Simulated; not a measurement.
## Formation energy and levels of the substitutional impurity P_F in RaF2 (Fm-3m)

Aim: at which Fermi levels does P_F in RaF2 (Fm-3m) change its charge? The model is a cell of 48 host atoms with 1 F taken out and 1 P put in.

Calculated with an electronic-structure code; place-levels on PBEsol runs: charge-transition levels and formation energies with image-charge correction and potential alignment at the atomic sites.

In doubt: warnings of the run leave room for a lower electronic state (in some of the runs), so energies may not be the lowest and differences between runs may mislead.

### Step 1. The structure

The cell holds 48 atoms: 16 Ra, 31 F and 1 P. Cell: a = 10.965 Å, b = 10.965 Å, c = 10.965 Å, α = 109.5°, β = 109.5°, γ = 109.5°. It derives from RaF2 (space group Fm-3m). Nearest the centre at fractional (0.500, 0.750, 0.500): P28 at 0.00 Å, Ra7 at 2.74 Å, Ra12 at 2.74 Å, Ra16 at 2.74 Å, Ra9 at 2.74 Å, F43 at 3.17 Å, F40 at 3.17 Å, F39 at 3.17 Å.

The host's dielectric constants go in as inputs: 2.45 for the electrons alone, 8.44 with the ions, from a response run on this crystal (DFPT, PBEsol) at that run's own cell.

The cell's shortest repeat is 11.0 Å.

### Step 2. Charge states

Levels follow from differences of total energies between charge states, each relaxed by itself.

Each atom starts 0.05 Å or so off its site in a random direction: a symmetric start keeps its symmetry, and would miss off-centre moves and Jahn–Teller distortions. Forces are taken at one point at (¼, ¼, ¼). The cell holds 2 electrons more than the neutral one, with a uniform background that keeps it neutral on the whole.

The sampling was tested on the host first: at the k-points planned (1x1x1 shifted 0.25 0.25 0.25) its energy lies 0.000 eV an atom from the dense-mesh value, under the bound of 0.02 eV set for this test; that bounds the host's error, not the defect's.

One state's input; the others differ in charge, spin, start and seed, and in occupations where the table says so.

qm2.relax/input.yaml

```yaml
crystal:
  lattice:
    - [-6.33056001, 6.33056001, 6.33056001]
    - [6.33056001, -6.33056001, 6.33056001]
    - [6.33056001, 6.33056001, -6.33056001]
  atoms:
    - { symbol: Ra, position: [0.0, 0.0, 0.0] }
    - { symbol: Ra, position: [0.0, 0.25, 0.75] }
[... 4 atom lines left out ...]
    - { symbol: Ra, position: [0.25, 0.5, 0.25] }
[... 1 atom line left out ...]
    - { symbol: Ra, position: [0.5, 0.0, 0.5] }
[... 2 atom lines left out ...]
    - { symbol: Ra, position: [0.5, 0.75, 0.75] }
[... 3 atom lines left out ...]
    - { symbol: Ra, position: [0.75, 0.75, 0.5] }
[... 4 atom lines left out ...]
    - { symbol: F, position: [0.25, 0.0, 0.5] }
    - { symbol: F, position: [0.25, 0.25, 0.25] }
    - { symbol: F, position: [0.25, 0.5, 0.0] }
    - { symbol: F, position: [0.25, 0.75, 0.75] }
    - { symbol: F, position: [0.5, 0.0, 0.25] }
[... 1 atom line left out ...]
    - { symbol: F, position: [0.5, 0.5, 0.75] }
    - { symbol: P, position: [0.5, 0.75, 0.5] }
    - { symbol: F, position: [0.75, 0.0, 0.0] }
    - { symbol: F, position: [0.75, 0.25, 0.75] }
[... 1 atom line left out ...]
    - { symbol: F, position: [0.75, 0.75, 0.25] }
[... 6 atom lines left out ...]
    - { symbol: F, position: [0.25, 0.5, 0.5] }
    - { symbol: F, position: [0.25, 0.75, 0.25] }
    - { symbol: F, position: [0.5, 0.0, 0.75] }
[... 1 atom line left out ...]
    - { symbol: F, position: [0.5, 0.5, 0.25] }
[... 1 atom line left out ...]
    - { symbol: F, position: [0.75, 0.0, 0.5] }
[... 2 atom lines left out ...]
    - { symbol: F, position: [0.75, 0.75, 0.75] }
  host:
    repeats: [1, 1, 1]
    atoms:
      - { symbol: Ra, position: [0.0, 0.0, 0.0] }
      - { symbol: Ra, position: [0.0, 0.25, 0.75] }
      # ... 46 more atoms of the perfect host
total_charge: -2
basis:
  ecutwfc: 420
  xc_grid: 2
hamiltonian:
  xc: pbesol
kpoints:
  mp_grid: { grid: [1, 1, 1], shift: [0.25, 0.25, 0.25] }
scf:
  occupations: { method: fixed }
  max_iter: 80
output:
  forces: true
  charged_corrections:
    epsilon: 2.45
    static_epsilon: 8.44
    defect_position: [0.5, 0.75, 0.5]
relax:
  f_tol: 0.03
  max_steps: 80
  random_displacement: { amplitude: 0.05, seed: 5821 }
checkpoint:
  write: "../qm2.relax.run"
  compress: false
  write_wavefunctions: true
  write_every: 100000
```

Command:

```console
> dft run input.yaml --threads 4 --pin off --max-ram 7536MiB --backend cpu --events-out ev --progress --plain --runs-dir out
```

The run of this state that the levels use, under PBEsol:

qm2.point/input.yaml

```yaml
crystal:
  checkpoint: "../qm2.relax.run"
  host: checkpoint
total_charge: -2
basis:
  ecutwfc: 420
  xc_grid: 2
hamiltonian:
  xc: pbesol
kpoints:
  mp_grid: { grid: [1, 1, 1], shift: [0.25, 0.25, 0.25] }
scf:
  occupations: { method: fermi_dirac, width: 0.01 }
  max_iter: 80
output:
  forces: true
  eigenvalues: true
  charged_corrections:
    epsilon: 2.45
    static_epsilon: 8.44
    defect_position: [0.5, 0.75, 0.5]
  eigenstates: { localisation: true }
  populations: true
checkpoint:
  read: "../qm2.relax.run"
  write: "../qm2.point.run"
  compress: false
  write_wavefunctions: false
  write_every: 100000
```

Relaxations under PBEsol at one point at (¼, ¼, ¼); times on 4 threads of Arm Neoverse V1, shared host:

```tsv
charge	moment (μB)	occupations	outcome	steps	largest displacement against the far atoms (Å)	time
−2	0	fixed	converged	5	0.23	94 s
−1	1	fixed	converged	7	0.19	5.9 min
0	0	fixed	not converged	-	-	89 s
0	0	fermi-dirac	converged	4	0.26	4.2 min
0	2	fixed	converged	19	0.28	15 min
```

Single points under PBEsol at one point at (¼, ¼, ¼); times on 4 threads of Arm Neoverse V1, shared host:

```tsv
charge	moment (μB)	occupations	outcome	time
−2	0	fermi-dirac	converged	17 s
−1	1	fermi-dirac	converged	43 s
0	0	fermi-dirac	converged	25 s
0	2	fermi-dirac	converged	42 s
```

Distances (Å) from P28 to the nearest atoms after relaxation with PBEsol:

```tsv
charge	moment (μB)	1.	2.	3.	4.	5.	6.
−2	0	Ra 2.87	Ra 2.87	Ra 2.87	Ra 2.87	F 3.39	F 3.39
−1	1	Ra 2.82	Ra 2.96	Ra 2.96	Ra 2.97	F 3.29	F 3.29
0	0	Ra 3.00	Ra 3.00	Ra 3.00	Ra 3.00	F 3.20	F 3.20
0	2	Ra 3.01	Ra 3.01	Ra 3.01	Ra 3.01	F 3.13	F 3.14
```

### Step 3. place-levels, PBEsol

A charged cell interacts with its images and the background, and its potential has another zero than the host's. place-levels removes the first by a point-charge model, screened by the static dielectric constant since the ions have relaxed around the charge, and the second by comparing potentials at atoms far from the defect.

The host is a run of the defect-free crystal in the same cutoffs, grids and k-points, so that basis and sampling errors cancel in part in the differences. Its band edges come from a run of the primitive cell that searches the zone for them. Chemical potentials are energies per atom of F (F2 molecule) and P (black phosphorus), run with the same functional and cutoff.

levels.point.yaml

```yaml
host:
  run: host.point.run
  levels_from: { run: edges.point.run }
states: [qm2.point.run, qm1_M1.point.run, q0.point.run, q0_M2.point.run]
geometry_from:
  qm2.point.run: qm2.relax.run
  qm1_M1.point.run: qm1_M1.relax.run
  q0.point.run: q0.relax_smeared.run
  q0_M2.point.run: q0_M2.relax.run
chemical_potentials:
  F:
    energy: -797.642924
    dataset: <sha256 of the dataset>
  P:
    energy: -740.035931
    dataset: <sha256 of the dataset>
epsilon: 2.45
static_epsilon: 8.44
vertical:
  - { from: qm2.point.run, to: qm2.point_neutral.run }
  - { from: qm1_M1.point.run, to: qm1_M1.point_neutral.run }
```

Command:

```console
> dft place-levels levels.point.yaml -- --threads 4 --pin off --max-ram 7536MiB
```

Numbers of over 12 decimals in the logs are rounded to 6 here.

Output:

```text
[... repeated set-up lines and file paths are left out, and long positions are rounded to six places ...]
(0/-1) 4.353 eV above the valence edge, 1.646 eV under the conduction edge
(-1/-2) 5.372 eV above the valence edge, 0.627 eV under the conduction edge
formation energy of charge 0: +8.837 eV with the Fermi level at the valence edge
formation energy of charge -1: +13.190 eV with the Fermi level at the valence edge
formation energy of charge -2: +18.562 eV with the Fermi level at the valence edge
vertical -2 to 0: no energy, since no alignment is typed
  the change from vertical[0].from (qm2.point.run) to vertical[0].to (qm2.point_neutral.run): by its potential at epsilon 2.45 it stands at 0.500 0.750 0.500, with an rms radius of about 2.1 Å (1.2 1.2 1.2 Å across the planes of the cell's vectors); [...]
vertical -1 to 0: no energy, since no alignment is typed
  the change from vertical[1].from (qm1_M1.point.run) to vertical[1].to (qm1_M1.point_neutral.run): by its potential at epsilon 2.45 it stands at 0.500 0.767 0.501, with an rms radius of about 2.1 Å (1.3 1.0 1.3 Å across the planes of the cell's vectors); [...]
  edges by pbesol of host.levels_from (edges.point.run), its mesh sampled to repeats of 35.81 Å (the valence edge +0.118 eV and the conduction edge -1.353 eV from those of the host's own run), gap 5.999 eV; the host is sampled to repeats of 17.91 Å
  the defect's cells are sampled to repeats of 17.91 Å, like sampling
  charge 0: +0.000 eV for its dipole among its images, +0.000 omitted
  charge -1: -268596.8957 eV with its correction of +0.196 eV, at epsilon 8.44, aligned at sites: +0.0495 eV, mean over 13 atomic sites at or beyond 5.48 Å from the defect at [0.5000, 0.7500, 0.5000], with +0.000000 for the charge's moments and without [...]
  charge -2: -268586.6598 eV with its correction of +0.848 eV, at epsilon 8.44, aligned at sites: +0.0662 eV, mean over 13 atomic sites at or beyond 5.48 Å from the defect at [0.5000, 0.7500, 0.5000], with +0.000000 for the charge's moments and without [...]
  charge 0: states[2] (q0.point.run) stands 0.646 eV higher, with a moment of 0.00 μB against 2.00
  states[2] (q0.point.run): levels filled in part (TS 0.038 eV): its energy is of no whole electron's
  of states[3] (q0_M2.point.run): its alignment with the host at atomic sites is doubtful: the mean over the far sites moves by -0.2711 eV from their farther parts to their nearer, more than 0.05 eV. [...]
  of states[1] (qm1_M1.point.run): its alignment with the host at atomic sites is doubtful: the mean over the far sites moves by -0.1363 eV from their farther parts to their nearer, more than 0.05 eV. [...]
  of states[0] (qm2.point.run): it parts from the run that its charge is read beside by 2 carriers, of which the mean alone is read, by its potential at epsilon 2.45, taken for that of held ions (one typed too small widens it): that is narrow, but one of them [...]
  of states[2] (q0.point.run): its alignment with the host at atomic sites is doubtful: the mean over the far sites moves by -0.2719 eV from their farther parts to their nearer, more than 0.05 eV. [...]
  of vertical[0].from (qm2.point.run): it parts from the run that its charge is read beside by 2 carriers, of which the mean alone is read, by its potential at epsilon 2.45, taken for that of held ions (one typed too small widens it): that is narrow, but one [...]
  vertical[0].to (qm2.point_neutral.run): levels filled in part (TS 0.038 eV): its energy is of no whole electron's
  of vertical[1].from (qm1_M1.point.run): stability_check_not_made
  vertical[1].to (qm1_M1.point_neutral.run): levels filled in part (TS 0.037 eV): its energy is of no whole electron's
```

Wall time 0.39 s (4 threads of Arm Neoverse V1, shared host).

Under PBEsol the gap is 6.00 eV, (0/−1) 4.35, (−1/−2) 5.37 eV.

Levels between the charges placed, in eV above the valence top:

```tsv
	gap (eV)	(0/−1)	(−1/−2)
PBEsol	6.00	4.35	5.37
```

Corrections by state:

```tsv
charge	moment (μB)	image terms and alignment (eV)	band filling (eV)	ε used	over the lowest of its charge, as the program ranks them, band filling apart (eV)
0	2.0	0.000	-	-	0.000
−1	1.0	0.196	-	8.44	0.000
−2	0.0	0.848	-	8.44	0.000
0	0.0	0.000	-	-	0.646
```

The charged structures listed were also run neutral, and place-levels reads from each pair, by the potential or the spins, how wide the charge is by which they differ; that can be the carrier of either run.

```tsv
charge	rms radius (Å)	spread where it is widest against the cell (Å)	wide from (Å)	reading
−1	2.1	1.26	1.55	narrow
−2	2.1	1.22	1.55	narrow
```

The neutral runs of these pairs need not share the spin of the lowest neutral state, and very wide values only mean spread over the cell.

From the program's caveats on the states, each cut to its opening words:

- charge 0 (2 μB): its alignment with the host at atomic sites is doubtful: the mean over the far sites moves by -0.2711 eV from their farther parts to their nearer, more than [...]
- charge 0 (2 μB), −1 (1 μB): flagged: stability check not made
- charge −1 (1 μB): its alignment with the host at atomic sites is doubtful: the mean over the far sites moves by -0.1363 eV from their farther parts to their nearer, more than [...]
- charge −2: it parts from the run that its charge is read beside by 2 carriers, of which the mean alone is read, by its potential at epsilon 2.45, taken for that of held [...]
- charge 0: its alignment with the host at atomic sites is doubtful: the mean over the far sites moves by -0.2719 eV from their farther parts to their nearer, more than [...]

Chemical potentials of the elements' reference phases, run alike. Formation energies (elemental references), with the Fermi level at the valence top and at the conduction bottom (gap 6.00 eV):

```tsv
charge	at valence top (eV)	at conduction bottom (eV)	correction included (eV)
0	8.84	8.84	0.00
−1	13.19	7.19	0.20
−2	18.56	6.56	0.85
```

```
Fermi level (eV)  lowest formation energy (eV)
            0.00                          8.84
            0.54                          8.84
            1.09                          8.84
            1.63                          8.84
            2.18                          8.84
            2.72                          8.84
            3.27                          8.84
            3.82                          8.84
            4.36                          8.83
            4.91                          8.28
            5.45                          7.65
            6.00                          6.56
```

### Step 4. Placing the levels, r2SCAN

r2SCAN on the same structure is run to see how far the result rests on the functional, though not on the errors that semilocal functionals share.

qm2.r2scan/input.yaml

```yaml
crystal:
  checkpoint: "../qm2.relax.run"
  host: checkpoint
total_charge: -2
basis:
  ecutwfc: 500
  xc_grid: 2
hamiltonian:
  xc: r2scan
kpoints:
  mp_grid: { grid: [1, 1, 1], shift: [0.25, 0.25, 0.25] }
scf:
  occupations: { method: fermi_dirac, width: 0.01 }
  max_iter: 80
output:
  forces: true
  eigenvalues: true
  charged_corrections:
    epsilon: 2.45
    static_epsilon: 8.44
    defect_position: [0.5, 0.75, 0.5]
checkpoint:
  write: "../qm2.r2scan.run"
  compress: false
  write_wavefunctions: false
  write_every: 100000
```

It took 58 s on 4 threads; peak memory 3.7 GiB; 3.7 min of CPU time.

levels.r2scan.yaml

```yaml
host:
  run: host.r2scan.run
  levels_from: { run: edges.r2scan.run }
states: [qm2.r2scan.run, qm1_M1.r2scan.run, q0.r2scan.run, q0_M2.r2scan.run]
geometry_from:
  qm2.r2scan.run: qm2.relax.run
  qm1_M1.r2scan.run: qm1_M1.relax.run
  q0.r2scan.run: q0.relax_smeared.run
  q0_M2.r2scan.run: q0_M2.relax.run
chemical_potentials:
  F:
    energy: -806.855705
    dataset: <sha256 of the dataset>
  P:
    energy: -759.163824
    dataset: <sha256 of the dataset>
```

Command:

```console
> dft place-levels levels.r2scan.yaml -- --threads 4 --pin off --max-ram 7536MiB
```

Output:

```text
(0/-1) 4.901 eV above the valence edge, 1.807 eV under the conduction edge
(-1/-2) 6.035 eV above the valence edge, 0.673 eV under the conduction edge
formation energy of charge 0: +9.107 eV with the Fermi level at the valence edge
formation energy of charge -1: +14.008 eV with the Fermi level at the valence edge
formation energy of charge -2: +20.043 eV with the Fermi level at the valence edge
  edges by r2scan of host.levels_from (edges.r2scan.run), its mesh sampled to repeats of 35.81 Å (the valence edge +0.110 eV and the conduction edge -1.308 eV from those of the host's own run), gap 6.709 eV; the host is sampled to repeats of 17.91 Å
[... the lines on each state left out ...]
```

Elapsed: 0.25 s, on 4 threads.

Under r2SCAN the gap is 6.71 eV, (0/−1) 4.90, (−1/−2) 6.04 eV; the stage before (PBEsol) gave a gap of 6.00 eV and levels within 0.66 eV of these.

### Step 5. A changed set-up

In this try the input is made faulty on purpose, to show what that does.

A choice is tested by changing it alone.

levels.try0.yaml is levels.point.yaml with these lines changed:

```diff
+defect_position:
+  qm2.point.run: [0.62, 0.87, 0.62]
+  qm1_M1.point.run: [0.62, 0.87, 0.62]
```

Command:

```console
> dft place-levels levels.try0.yaml -- --threads 4 --pin off --max-ram 7536MiB
```

Output:

```text
(0/-1) 4.314 eV above the valence edge, 1.685 eV under the conduction edge
(-1/-2) 5.278 eV above the valence edge, 0.721 eV under the conduction edge
formation energy of charge 0: +8.837 eV with the Fermi level at the valence edge
formation energy of charge -1: +13.151 eV with the Fermi level at the valence edge
formation energy of charge -2: +18.429 eV with the Fermi level at the valence edge
vertical -2 to 0: no energy, since no alignment is typed
vertical -1 to 0: no energy, since no alignment is typed
[...]
[... the lines on each state left out ...]
```

Elapsed: 0.38 s, on 4 threads of Arm Neoverse V1, shared host.

The change: the charge placed away from the defect.

Levels in eV above the valence top; the changed ones are not the defect's:

```tsv
	gap (eV)	(0/−1)	(−1/−2)
changed	6.00	4.31	5.28
as set up	6.00	4.35	5.37
```

The largest shift is 0.09 eV.

### Step 6. The ladder

Levels between neighbouring charges, in eV above each run's own valence top:

```tsv
	gap (eV)	(0/−1)	(−1/−2)	CPU time a state at this stage (restarts are quicker than cold starts)
PBEsol, (¼, ¼, ¼)	6.00	4.35	5.37	2 min
r2SCAN on PBEsol structures, (¼, ¼, ¼)	6.71	4.90	6.04	9.1 min
```

### Step 7. What came out

| Quantity | Value |
| --- | --- |
| gap of the host | 6.00 eV (PBEsol) |
| level (0/minus 1) | 4.35 eV above the valence top |
| level (minus 1/minus 2) | 5.37 eV above the valence top |
| lowest of the charges placed, just above the valence top (0.02 eV) | 0 |
| lowest of the charges placed, just below the conduction bottom (0.02 eV) | −2 |
| lowest formation energy at mid-gap of the charges run, elemental references | 8.84 eV |

In words: Of the charges placed (−2, −1 and 0), the lowest changes at 4.35 eV (0/−1) and 5.37 eV (−1/−2) above the valence top, in a gap of 6.00 eV. (−1/−2) lies nearer to a band edge than the share of the finite-size correction in it (0.65 eV), and that correction holds for a localised charge alone. Charges above 0 and below −2 were not placed, so these runs say nothing of levels that involve them. States placed: 0 at 2 μB and 0 μB; −1 at 1 μB; −2 at 0 μB. Other spin states or structures, where not listed, weren't placed. P is taken at its element; compounds, which aren't counted here, bound the chemical potentials and would shift these formation energies. The program doubts the alignment of potentials for at least one state, a sign that the cell is small. Keep in mind: one k-point off the zone centre stands for the whole zone; PBEsol makes the gap too small and tends to spread out bound carriers; where a gas molecule sets a chemical potential or the host's formation energy, its binding is uncorrected; spin–orbit coupling, which can matter with heavy atoms, is left out.

[Logs are printed without paths, hosts, clocks, repeated set-up lines and the standing remarks that a program may print on its own settings, such as how far it seeks lower states.]

[Hosts, paths, dates, database ids (printed as entryN), source tags and the programs' standing remarks are cut or masked in the printed files.]

[Where a table of states has a column of steps, it counts the stored structures, which are thinned; the runs took as many ionic steps or more.]

[A defect's name tells the site on which it was built; relaxed atoms can leave that site.]

[For some hosts the program warned that the k-mesh of the response run may be too coarse for force constants and the static dielectric constant; such warnings are not shown here.]
